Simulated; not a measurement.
**Collinear magnetic orders of MnAu**

Does MnAu prefer parallel or opposed moments?

Calculated with an electronic-structure code; PBEsol; plane-wave spin-polarised DFT, collinear, PAW, self-consistent single point; PAW set soft_1.

## 1. The structure

Symmetry: Pm-3m, No. 221, cubic system. The conventional cell has a = 3.208 Å, b = 3.208 Å, c = 3.208 Å, α = 90.00°, β = 90.00°, γ = 90.00°. Nearest to Mn lie 8 Au at 2.78 Å. Au has 8 Mn at 2.78 Å nearest. Farther neighbours are not listed.

## 2. Order 1, typed as ferro +

The first start has every moment pointing the same way.

Input file input.yaml:

```yaml
crystal:
  lattice:
    - [3.20775807, 0.0, 0.0]
    - [0.0, 3.20775807, 0.0]
    - [0.0, 0.0, 3.20775807]
  atoms:
    - { symbol: Mn, position: [0.5, 0.5, 0.5], spin: 3.5 }
    - { symbol: Au, position: [0.0, 0.0, 0.0] }
magnetization:
  spin_polarized: true
kpoints:
  mp_grid: { grid: [12, 12, 12] }
hamiltonian:
  xc: pbesol
  pseudopotentials: { kind: paw, paw: { folder: soft_1 }, xc_functional: pbe }
scf:
  occupations: { method: fermi_dirac, width: 0.1 }
  lower_state_search: "off"
checkpoint:
  write: ground.run
  compress: false
  write_wavefunctions: false
  write_every: 100000
```

Command:

```
dft run input.yaml --threads 4 --pin off --max-ram 8192MiB --backend cpu --events-out ev --progress --plain --runs-dir out
```

Numbers of over 12 decimals in the logs are rounded to 6 here.

What it wrote:

```text
Engine: dft, aarch64-unknown-linux-gnu
Pseudopotentials: kind: paw
Pseudopotential: Mn, paw, valence charge 15, recommended cutoff 420 eV (normal), soft_1/Mn.paw
Pseudopotential: Au, paw, valence charge 19, recommended cutoff 420 eV (normal), soft_1/Au.paw
Functional definition: PBEsol
  exchange = pbesol_x
  correlation = pbesol_c
Crystal: 2 atoms, lattice volume = 33.007 Å³
Basis set: ecut = 420 eV, 619 PW (Γ)
Bands: 23, of which v1, the nominal top of the filled ones, is band 17 counted from 1 (16 counted from 0)
Symmetry: 48 space group operations
Space group: Pm-3m (ITA 221), of the structure as read, at distance tolerance 3.2e-5 Å
Magnetic group: BNS 221.92 (UNI 1594), of the structure as read, at distance tolerance 3.2e-5 Å
k-points: 84 of 1728
Non-local potential: Mn, projectors of the file, l = 0: 3, l = 1: 2, l = 2: 3, l = 3: 1
Non-local potential: Au, projectors of the file, l = 0: 3, l = 1: 2, l = 2: 2, l = 3: 1
PAW form: soft (Blöchl's): semilocal exchange-correlation on the pseudo side does not see the compensation charge
PAW frozen core: Mn, regenerated for the run's functional, and the local potential with it (the file was generated under x = pbe(κ = 0.804, μ = 0.219515), c = pbe(β = 0.066725))
PAW frozen core: Au, regenerated for the run's functional, and the local potential with it (the file was generated under x = pbe(κ = 0.804, μ = 0.219515), c = pbe(β = 0.066725))
PAW one-centre angular grid: Mn, 590 points (default); XC on 64 Gauss nodes
PAW one-centre angular grid: Au, 590 points (default); XC on 64 Gauss nodes
Initial density: superposition of atomic densities (chi_scale 0.1, normalization cell, long waves kept (reshape's long-wave potential 0.00 eV rms))
Starting moments: Σ|m| = 3.5 μB on 1 of 2 sites
Initial wavefunctions: pseudopotential atomic-orbital guess
Functional: x = pbesol(κ = 0.804, μ = 0.123457), c = pbesol(β = 0.046)
SCF iter   1: F=—  HF=-16897.878219 eV  |F-HF|=—  |Δ(HF+E_count)|=         —  Δρ=5.54e-1 (↑2.55e-1 ↓5.54e-1)  dr2=2.79e2  dr2_m=1.03e1  M=0.449 μB ∫|m|=0.470 μB  β_m=0.30  ethr=3.10e-3  ⟨swp⟩=4.4  Hψ=14106  notcnv=0
preconditioner: auto → none  [metal: Δε(μ)=0.034 eV  Ē_g=8.893 eV  σ=0.100 eV  W_gap=0.08  n_scr=6 (ndim 8)  ℏωp=27.4 eV  f_vac=0.000  D(μ)=2.91/eV (n_scr^D=32)  sad-step TF]
SCF iter   2: F=—  HF=-16881.446155 eV  |F-HF|=—  |Δ(HF+E_count)|=    1.64e1  Δρ=1.84e-1 (↑1.84e-1 ↓1.20e-1)  dr2=2.18e1  dr2_m=3.35e-1  M=3.189 μB ∫|m|=3.251 μB  β_m=0.30  ethr=3.10e-3  ⟨swp⟩=4.0  Hψ=11226  notcnv=0  defer=18
SCF iter   3: F=—  HF=-16877.420326 eV  |F-HF|=—  |Δ(HF+E_count)|=    4.03e0  Δρ=7.50e-2 (↑3.08e-2 ↓7.50e-2)  dr2=2.00e0  dr2_m=3.84e-1  M=3.845 μB ∫|m|=3.919 μB  β_m=0.30  ethr=3.10e-3  ⟨swp⟩=3.1  Hψ=9762  notcnv=0  defer=14
SCF iter   4: F=—  HF=-16877.196828 eV  |F-HF|=—  |Δ(HF+E_count)|=   2.23e-1  Δρ=4.80e-2 (↑2.67e-2 ↓4.80e-2)  dr2=3.18e-1  dr2_m=3.63e-1  M=3.923 μB ∫|m|=4.006 μB  β_m=0.30  ethr=3.10e-3  ⟨swp⟩=2.2  Hψ=6953  notcnv=0  defer=15
SCF iter   5: F=—  HF=-16877.280898 eV  |F-HF|=—  |Δ(HF+E_count)|=   8.41e-2  Δρ=3.22e-2 (↑2.65e-2 ↓3.22e-2)  dr2=1.44e-2  dr2_m=2.59e-1  M=3.969 μB ∫|m|=4.059 μB  β_m=0.30  ethr=9.34e-4  ⟨swp⟩=2.4  Hψ=6625  notcnv=0  defer=14
SCF iter   6: F=—  HF=-16877.336509 eV  |F-HF|=—  |Δ(HF+E_count)|=   5.56e-2  Δρ=2.62e-2 (↑2.09e-2 ↓2.62e-2)  dr2=1.62e-2  dr2_m=1.67e-1  M=4.006 μB ∫|m|=4.105 μB  β_m=0.30  ethr=4.23e-5  ⟨swp⟩=2.0  Hψ=6268  notcnv=0  defer=15
Mixer restart at iter 6: flushing history
spin-set hold released at iteration 6 (the charge has settled, or the pull on large starting moments outlasts its swing): the magnetisation degrees of freedom join the quasi-Newton model from the next iteration; the mixer history was flushed
SCF iter   7: F=—  HF=-16877.362278 eV  |F-HF|=—  |Δ(HF+E_count)|=   2.58e-2  Δρ=1.95e-2 (↑1.95e-2 ↓1.77e-2)  dr2=2.01e-3  dr2_m=1.04e-1  M=4.025 μB ∫|m|=4.129 μB  β_m=0.65  ethr=4.23e-5  ⟨swp⟩=2.3  Hψ=5761  notcnv=0  defer=15
SCF iter   8: F=—  HF=-16877.562171 eV  |F-HF|=—  |Δ(HF+E_count)|=   2.00e-1  Δρ=2.61e-2 (↑2.52e-2 ↓2.61e-2)  dr2=9.62e-1  dr2_m=1.71e-3  M=4.096 μB ∫|m|=4.214 μB  β_m=0.33  ethr=5.92e-6  ⟨swp⟩=3.5  Hψ=10852  notcnv=0  defer=15  recentre
SCF iter   9: F=—  HF=-16877.396789 eV  |F-HF|=—  |Δ(HF+E_count)|=   1.65e-1  Δρ=5.82e-3 (↑4.61e-3 ↓5.82e-3)  dr2=9.34e-4  dr2_m=8.19e-3  M=4.092 μB ∫|m|=4.212 μB  β_m=0.49  ethr=5.92e-6  ⟨swp⟩=2.8  Hψ=9776  notcnv=0  defer=14
SCF iter  10: F=—  HF=-16877.398756 eV  |F-HF|=—  |Δ(HF+E_count)|=   1.97e-3  Δρ=7.11e-4 (↑4.05e-4 ↓7.11e-4)  dr2=3.03e-4  dr2_m=4.19e-5  M=4.114 μB ∫|m|=4.240 μB  β_m=0.67  ethr=2.75e-6  ⟨swp⟩=2.0  Hψ=6267  notcnv=0  defer=14
SCF iter  11: F=—  HF=-16877.398904 eV  |F-HF|=—  |Δ(HF+E_count)|=   1.48e-4  Δρ=5.01e-4 (↑5.01e-4 ↓1.83e-4)  dr2=3.91e-5  dr2_m=3.09e-5  M=4.113 μB ∫|m|=4.238 μB  β_m=0.66  ethr=8.91e-7  ⟨swp⟩=2.0  Hψ=5263  notcnv=0  defer=14
SCF iter  12: F=—  HF=-16877.398896 eV  |F-HF|=—  |Δ(HF+E_count)|=   7.19e-6  Δρ=1.47e-4 (↑1.47e-4 ↓1.34e-4)  dr2=3.42e-6  dr2_m=5.20e-6  M=4.113 μB ∫|m|=4.238 μB  β_m=0.68  ethr=1.15e-7  ⟨swp⟩=2.3  Hψ=6045  notcnv=0  defer=14
SCF iter  13: F=—  HF=-16877.398897 eV  |F-HF|=—  |Δ(HF+E_count)|=   3.90e-7  Δρ=4.35e-5 (↑1.61e-5 ↓4.35e-5)  dr2=2.07e-7  dr2_m=2.58e-7  M=4.114 μB ∫|m|=4.239 μB  β_m=0.70  ethr=1.01e-8  ⟨swp⟩=2.0  Hψ=5362  notcnv=0  defer=14
SCF iter  14: F=-16877.398897 eV  HF=-16877.398897 eV  |F-HF|=1.01e-9  |Δ(HF+E_count)|=   4.25e-8  Δρ=2.50e-6 (↑1.22e-6 ↓2.50e-6)  dr2=2.21e-9  dr2_m=7.62e-10  M=4.114 μB ∫|m|=4.239 μB  ethr=2.94e-10  ⟨swp⟩=3.3  Hψ=10819  notcnv=0
SCF 1 converged in 14 iterations: F = -16877.398897 eV  dr2 = 2.21e-9
  greatest PAW one-centre occupation: 1.001 electrons in one spin orbital (limit 2), on the Au atom at site 1 (counted from 0), in its partial waves of l = 0
SCF converged after 14 iterations
Magnetization: 4.1139 μB (19.0570 up, 14.9430 down)
Absolute magnetization: 4.2405 μB (∫|ρ↑−ρ↓|, with the PAW one-centre terms)
Spin contamination: 0.1205 ħ² per cell (⟨S²⟩ above its minimum at these occupations)
Per-site moments (μB) at R_I (Å): [(3.911757, 1.145925), (0.096905, 1.145925)]
Free energy (F): -16877.398897 eV
Harris-Foulkes:  -16877.398897 eV  (|F-HF|=1.01e-9)
Internal energy: -16877.358385 eV  (E = F + TS)
E sigma→0 (E₀):  -16877.378641 eV
Entropy (-TS):   -0.040512 eV (-20.256 meV/atom)
Fermi energy:    17.188786 eV
--- Per-component energies (eV) ---
  E_band       = -488.769667
  E_kinetic    = 890.138671
  E_local      = -3932.385812  (includes V_loc(G=0)·N_el)
  E_nonlocal   = 564.740750
  E_hartree    = 1568.038053
  E_xc         = -320.664976
  E_vxc        = -397.766497  (∫ρ·V_xc dr)
  E_paw        = -10889.898590  (= ΣΔE_a)
  E_vpaw       = -749.574082  (= ΣTr[D̂ρ^β])
  E_aug_tail   = 0.001715  (compensation charges beyond the density's cutoff)
  E_ewald      = -4757.807373
  E_core_change = 0.479178  (= ΣΔE_core)
  E_smearing   = -0.040512  (= −TS)
  E_closure    = 0.000000  (closes the sum)
  Σ components = -16877.398897   (vs F -16877.398897, Δ=0.00e0)
```

The job ended after 2.3 s (4 threads of Arm Neoverse V2, shared host; peak memory 0.36 GiB).

The column dr2 measures how far the density is from self-consistency, as an energy; F and HF (Harris–Foulkes) agree once it is small.

Site moment by atom:

```tsv
atom	site moment (μB)
Mn1	3.91
Au2	0.10
```

The run ends ferromagnetic, with moments up to 3.91 μB.

## 3. Start 2: antiferro q=(1/2,1/2,1/2) +−

Wavevectors q are in fractions of the reciprocal vectors of the first cell as typed.

Opposed moments come next; the k mesh has the same density, so that energies compare.

This order needs a doubled cell of 4 atoms.

input.yaml, the sections that differ from step 2:

```yaml
crystal:
  lattice:
    - [6.41551614, 0.0, 0.0]
    - [3.20775807, 3.20775807, 0.0]
    - [3.20775807, 0.0, 3.20775807]
  atoms:
    - { symbol: Mn, position: [0.75, 0.5, 0.5], spin: 3.5 }
    - { symbol: Mn, position: [0.25, 0.5, 0.5], spin: -3.5 }
    - { symbol: Au, position: [0.0, 0.0, 0.0] }
    - { symbol: Au, position: [0.5, 0.0, 0.0] }
kpoints:
  mp_grid: { grid: [6, 12, 12] }
output:
  write_density: true
  write_potential: true
  elf: true
  volumetric_format: npy
# magnetization, hamiltonian, scf, checkpoint: as in step 2
```

What it wrote:

```text
[...]
Crystal: 4 atoms, lattice volume = 66.014 Å³
Basis set: ecut = 420 eV, 1243 PW (Γ)
Bands: 45, of which v1, the nominal top of the filled ones, is band 34 counted from 1 (33 counted from 0)
[... 1 set-up line as in the run before ...]
[...]
k-points: 44 of 864
[...]
Starting moments: Σ|m| = 7 μB on 2 of 4 sites
Starting magnetic order: antiferromagnet; a translation exchanges its spin sublattices: spin-degenerate at every k-point
[...]
the translation (0.5, 0, 0) carries every atom to within crystal.symmetry.tolerance of an atom of its element with the starting moment reversed, but both spin channels are solved: the dense FFT box has an odd point count along it
SCF iter   1: F=—  HF=-33795.820830 eV  |F-HF|=—  |Δ(HF+E_count)|=         —  Δρ=4.30e-1 (↑4.30e-1 ↓4.30e-1)  dr2=5.57e2  dr2_m=2.02e1  M=0.000 μB ∫|m|=0.924 μB  β_m=0.30  ethr=3.10e-3  ⟨swp⟩=5.2  Hψ=12814  notcnv=0  defer=61
[...]
spin=Collinear: Kerker preconditioning applied to the charge; magnetization (m = ρ↑ − ρ↓) channel mixes plain (no charge-response kernel on spin).
SCF iter   2: F=—  HF=-33763.432419 eV  |F-HF|=—  |Δ(HF+E_count)|=    3.24e1  Δρ=1.58e-1 (↑1.58e-1 ↓1.58e-1)  dr2=4.51e1  dr2_m=8.42e-1  M=-0.000 μB ∫|m|=6.372 μB  β_m=0.30  ethr=3.10e-3  ⟨swp⟩=4.0  Hψ=10848  notcnv=0  defer=160
[...]
SCF iter  12: F=-33755.008057 eV  HF=-33755.008057 eV  |F-HF|=3.74e-8  |Δ(HF+E_count)|=   3.22e-8  Δρ=6.69e-6 (↑3.98e-6 ↓6.69e-6)  dr2=6.22e-8  dr2_m=3.53e-9  M=0.000 μB ∫|m|=8.283 μB  ethr=1.47e-10  ⟨swp⟩=8.2  Hψ=15034  notcnv=0
SCF 1 converged in 12 iterations: F = -33755.008057 eV  dr2 = 6.22e-8
[...]
SCF converged after 12 iterations
Magnetization: 0.0000 μB (34.0000 up, 34.0000 down)
Absolute magnetization: 8.3079 μB (∫|ρ↑−ρ↓|, with the PAW one-centre terms)
[...]
Per-site moments (μB) at R_I (Å): [(3.901231, 1.145925), (-3.901212, 1.145925), (1.3051801500233173e-6, 1.145925), (1.3051801505785839e-6, 1.145925)]
Free energy (F): -33755.008057 eV
[...]
Internal energy: -33754.936734 eV  (E = F + TS)
E sigma→0 (E₀):  -33754.972395 eV
Entropy (-TS):   -0.071322 eV (-17.831 meV/atom)
Fermi energy:    17.123258 eV
[...]
--- Band table (eV; the first three rows and the last of 88) ---
  k-point 0 ↑: bands = [... 30 lower, 14.9802, 14.9802, 17.7538, 17.7538, 17.7538, 18.6356, 18.6356, 20.2995, ... 7 higher]
  k-point 1 ↑: bands = [... 30 lower, 14.9463, 14.9841, 17.6430, 17.6491, 17.6491, 18.5825, 18.6137, 20.3981, ... 7 higher]
  k-point 2 ↑: bands = [... 30 lower, 14.8483, 14.9924, 17.3961, 17.3961, 17.4296, 18.4147, 18.5547, 20.5707, ... 7 higher]
  k-point 43 ↓: bands = [... 30 lower, 15.1141, 15.1141, 15.5724, 17.5830, 17.5830, 18.3890, 18.4286, 18.4286, ... 7 higher]
```

The job ended after 4.9 s (4 threads; peak memory 0.5 GiB).

Site moment by atom:

```tsv
atom	site moment (μB)
Mn1	3.90
Mn2	-3.90
Au3	0.00
Au4	0.00
```

The run ends antiferromagnetic, with moments up to 3.90 μB, 52.6 meV an atom below the first run in free energy.

## 4. Order 3, typed as antiferro q=(0,0,1/2) +−

The density is converged from the given moments; the state reached depends on that start.

This order needs a doubled cell of 4 atoms.

This run holds the same structure in another cell (a 6.416 → 3.208 Å, b 4.536 → 3.208 Å, c 4.536 → 6.416 Å, α 60.0 → 90.0°, β 45.0 → 90.0°, γ 45.0 → 90.0°).

input.yaml, the sections that differ from step 3:

```yaml
crystal:
  lattice:
    - [3.20775807, 0.0, 0.0]
    - [0.0, 3.20775807, 0.0]
    - [0.0, 0.0, 6.41551614]
  atoms:
    - { symbol: Mn, position: [0.5, 0.5, 0.25], spin: 3.5 }
    - { symbol: Mn, position: [0.5, 0.5, 0.75], spin: -3.5 }
    - { symbol: Au, position: [0.0, 0.0, 0.0] }
    - { symbol: Au, position: [0.0, 0.0, 0.5] }
kpoints:
  mp_grid: { grid: [12, 12, 6] }
# magnetization, hamiltonian, scf, checkpoint: as in step 3
# output: removed
```

What it wrote:

```text
[...]
Crystal: 4 atoms, lattice volume = 66.014 Å³
Basis set: ecut = 420 eV, 1261 PW (Γ)
Bands: 45, of which v1, the nominal top of the filled ones, is band 34 counted from 1 (33 counted from 0)
Symmetry: 16 space group operations
[...]
k-points: 112 of 864
[...]
Starting moments: Σ|m| = 7 μB on 2 of 4 sites
[...]
Absolute magnetization: 8.4138 μB (∫|ρ↑−ρ↓|, with the PAW one-centre terms)
[...]
Per-site moments (μB) at R_I (Å): [(3.912694, 1.145925), (-3.912692, 1.145925), (4.6338205117385154e-7, 1.145925), (4.633820509746752e-7, 1.145925)]
Free energy (F): -33755.000324 eV
[...]
Internal energy: -33754.933614 eV  (E = F + TS)
E sigma→0 (E₀):  -33754.966969 eV
Entropy (-TS):   -0.066710 eV (-16.678 meV/atom)
Fermi energy:    17.173374 eV
[...]
[key lines of the parts left out:]
SCF converged after 13 iterations
Magnetization: 0.0000 μB (34.0000 up, 34.0000 down)
```

Elapsed: 9.3 s, on 4 threads; peak memory 0.68 GiB.

Site moment by atom:

```tsv
atom	site moment (μB)
Mn1	3.91
Mn2	-3.91
Au3	0.00
Au4	0.00
```

The run ends antiferromagnetic, with moments up to 3.91 μB, 50.6 meV an atom below the first run in free energy.

## 5. Start 4: antiferro q=(0,1/2,1/2) +−

The density is converged from the given moments; the state reached depends on that start.

This order needs a doubled cell of 4 atoms.

This run holds the same structure in another cell (b 3.208 → 6.416 Å, c 6.416 → 4.536 Å, α 90.0 → 45.0°).

input.yaml, the sections that differ from step 4:

```yaml
crystal:
  lattice:
    - [3.20775807, 0.0, 0.0]
    - [0.0, 6.41551614, 0.0]
    - [0.0, 3.20775807, 3.20775807]
  atoms:
    - { symbol: Mn, position: [0.5, 0.0, 0.5], spin: 3.5 }
    - { symbol: Mn, position: [0.5, 0.5, 0.5], spin: -3.5 }
    - { symbol: Au, position: [0.0, 0.0, 0.0] }
    - { symbol: Au, position: [0.0, 0.5, 0.0] }
kpoints:
  mp_grid: { grid: [12, 6, 12] }
# magnetization, hamiltonian, scf, checkpoint: as in step 4
```

What it wrote:

```text
[...]
Crystal: 4 atoms, lattice volume = 66.014 Å³
Basis set: ecut = 420 eV, 1275 PW (Γ)
Bands: 45, of which v1, the nominal top of the filled ones, is band 34 counted from 1 (33 counted from 0)
[... 1 set-up line as in the run before ...]
[...]
k-points: 112 of 864
[...]
Starting moments: Σ|m| = 7 μB on 2 of 4 sites
[...]
Absolute magnetization: 8.2245 μB (∫|ρ↑−ρ↓|, with the PAW one-centre terms)
[...]
Per-site moments (μB) at R_I (Å): [(3.881243, 1.145925), (-3.881252, 1.145925), (-4.783787915937447e-7, 1.145925), (-4.783787910584912e-7, 1.145925)]
Free energy (F): -33754.646754 eV
[...]
Internal energy: -33754.535403 eV  (E = F + TS)
E sigma→0 (E₀):  -33754.591079 eV
Entropy (-TS):   -0.111351 eV (-27.838 meV/atom)
Fermi energy:    17.255738 eV
[...]
[key lines of the parts left out:]
SCF converged after 16 iterations
Magnetization: -0.0000 μB (34.0000 up, 34.0000 down)
```

It took 14 s on 4 threads; peak memory 0.69 GiB.

The run ends antiferromagnetic, with moments up to 3.88 μB, 37.8 meV an atom above the first run in free energy.

## 6. Ranking

Lowest of the starts tried; no proof of the ground state. Ranking, by row:

```tsv
typed order	final state	order kept	energy over the lowest (meV an atom)	energy (meV a magnetic atom)	largest moment (μB)	net moment (μB a cell)	atoms
antiferro q=(1/2,1/2,1/2) +-	antiferromagnetic	yes	0	0	3.901	0	4
antiferro q=(0,0,1/2) +-	antiferromagnetic	yes	1.933	3.866	3.913	0	4
ferro +	ferromagnetic	yes	52.57	105.1	3.912	4.114	2
antiferro q=(0,1/2,1/2) +-	antiferromagnetic	yes	90.33	180.7	3.881	0	4
```

## 7. Do the couplings give these energies?

Couplings from a run on the lowest state (constrained moments), the nearest shells, then any above a tenth of the largest J:

```tsv
pair	distance (Å)	mean J (meV)	range within the shell (meV)
Mn–Mn	3.21	4.77	0
Mn–Mn	4.54	0.924	0
Mn–Mn	5.56	-11.5	0
Mn–Mn	6.42	0.401	0
Mn–Mn	7.17	-0.450	0
Mn–Mn	7.86	-0.444	0
Mn–Mn	9.07	-0.199	0
Mn–Mn	9.62	0.546	0.50
```

With E = −Σ J e·e over ordered pairs, summed pair by pair out to 11.11 Å, the orders cost (meV a magnetic atom):

```tsv
typed order	self-consistent	from the couplings
antiferro q=(1/2,1/2,1/2) +-	0.0	0.0
antiferro q=(0,0,1/2) +-	3.9	-36.4
ferro +	105.1	130.3
antiferro q=(0,1/2,1/2) +-	180.7	185.1
```

## 8. Outcome

```yaml
lowest_state_found: antiferromagnetic (typed antiferro q=(1/2,1/2,1/2) +−)
largest_site_moment_in_that_state: 3.90 μB
net_moment_a_cell_in_that_state: 0 μB
next_state: antiferromagnetic, 3.87 meV a magnetic atom higher
```

What this shows: Of the runs that finished, the antiferromagnetic state from the start «antiferro q=(1/2,1/2,1/2) +−» lies lowest, with moments up to 3.90 μB, 3.9 meV a magnetic atom below the next, another antiferromagnetic state. The moments on Mn change by no more than 1 % between the orders, so they keep their size. A coupling run on the lowest state with moments reads a negative rotation (-83 meV a cell at q = (0.00, 0.00, -0.50) of its cell, a point of a coarse mesh), so another order, collinear or not, may lie lower; for orders in the ranking the self-consistent energies outweigh this reading. The couplings rank the orders otherwise than the self-consistent runs; why was not tested. These are free energies at a smearing of 0.1 eV; extrapolated to zero width the step to the next state is 2.71 meV a magnetic atom.

What this leaves open: Only free energies at a smearing of 0.1 eV are compared; with states at the Fermi level the differences shift at zero width. Only 4 distinct collinear end states were compared; further patterns, canted and longer-period orders are not in the ranking. The cell is a computed entry of a database, at its computed volume; whether it is the phase that this substance takes at low temperature was not checked, so the results belong to this structure alone. The program's own search for lower states was off in the run that this rests on.

[Logs and program files are shortened in this print: banners, set-up blocks, solver, clock and traceback lines can be left out without a mark of their own.]

[Logs are printed without paths, hosts, clocks, repeated set-up lines and the standing remarks that a program may print on its own settings, such as how far it seeks lower states.]

[Hosts, paths, dates, database ids (printed as entryN), source tags and the programs' standing remarks are cut or masked in the printed files.]

[Where a cell is said to come from a database of computed structures, the database is the Materials Project.]
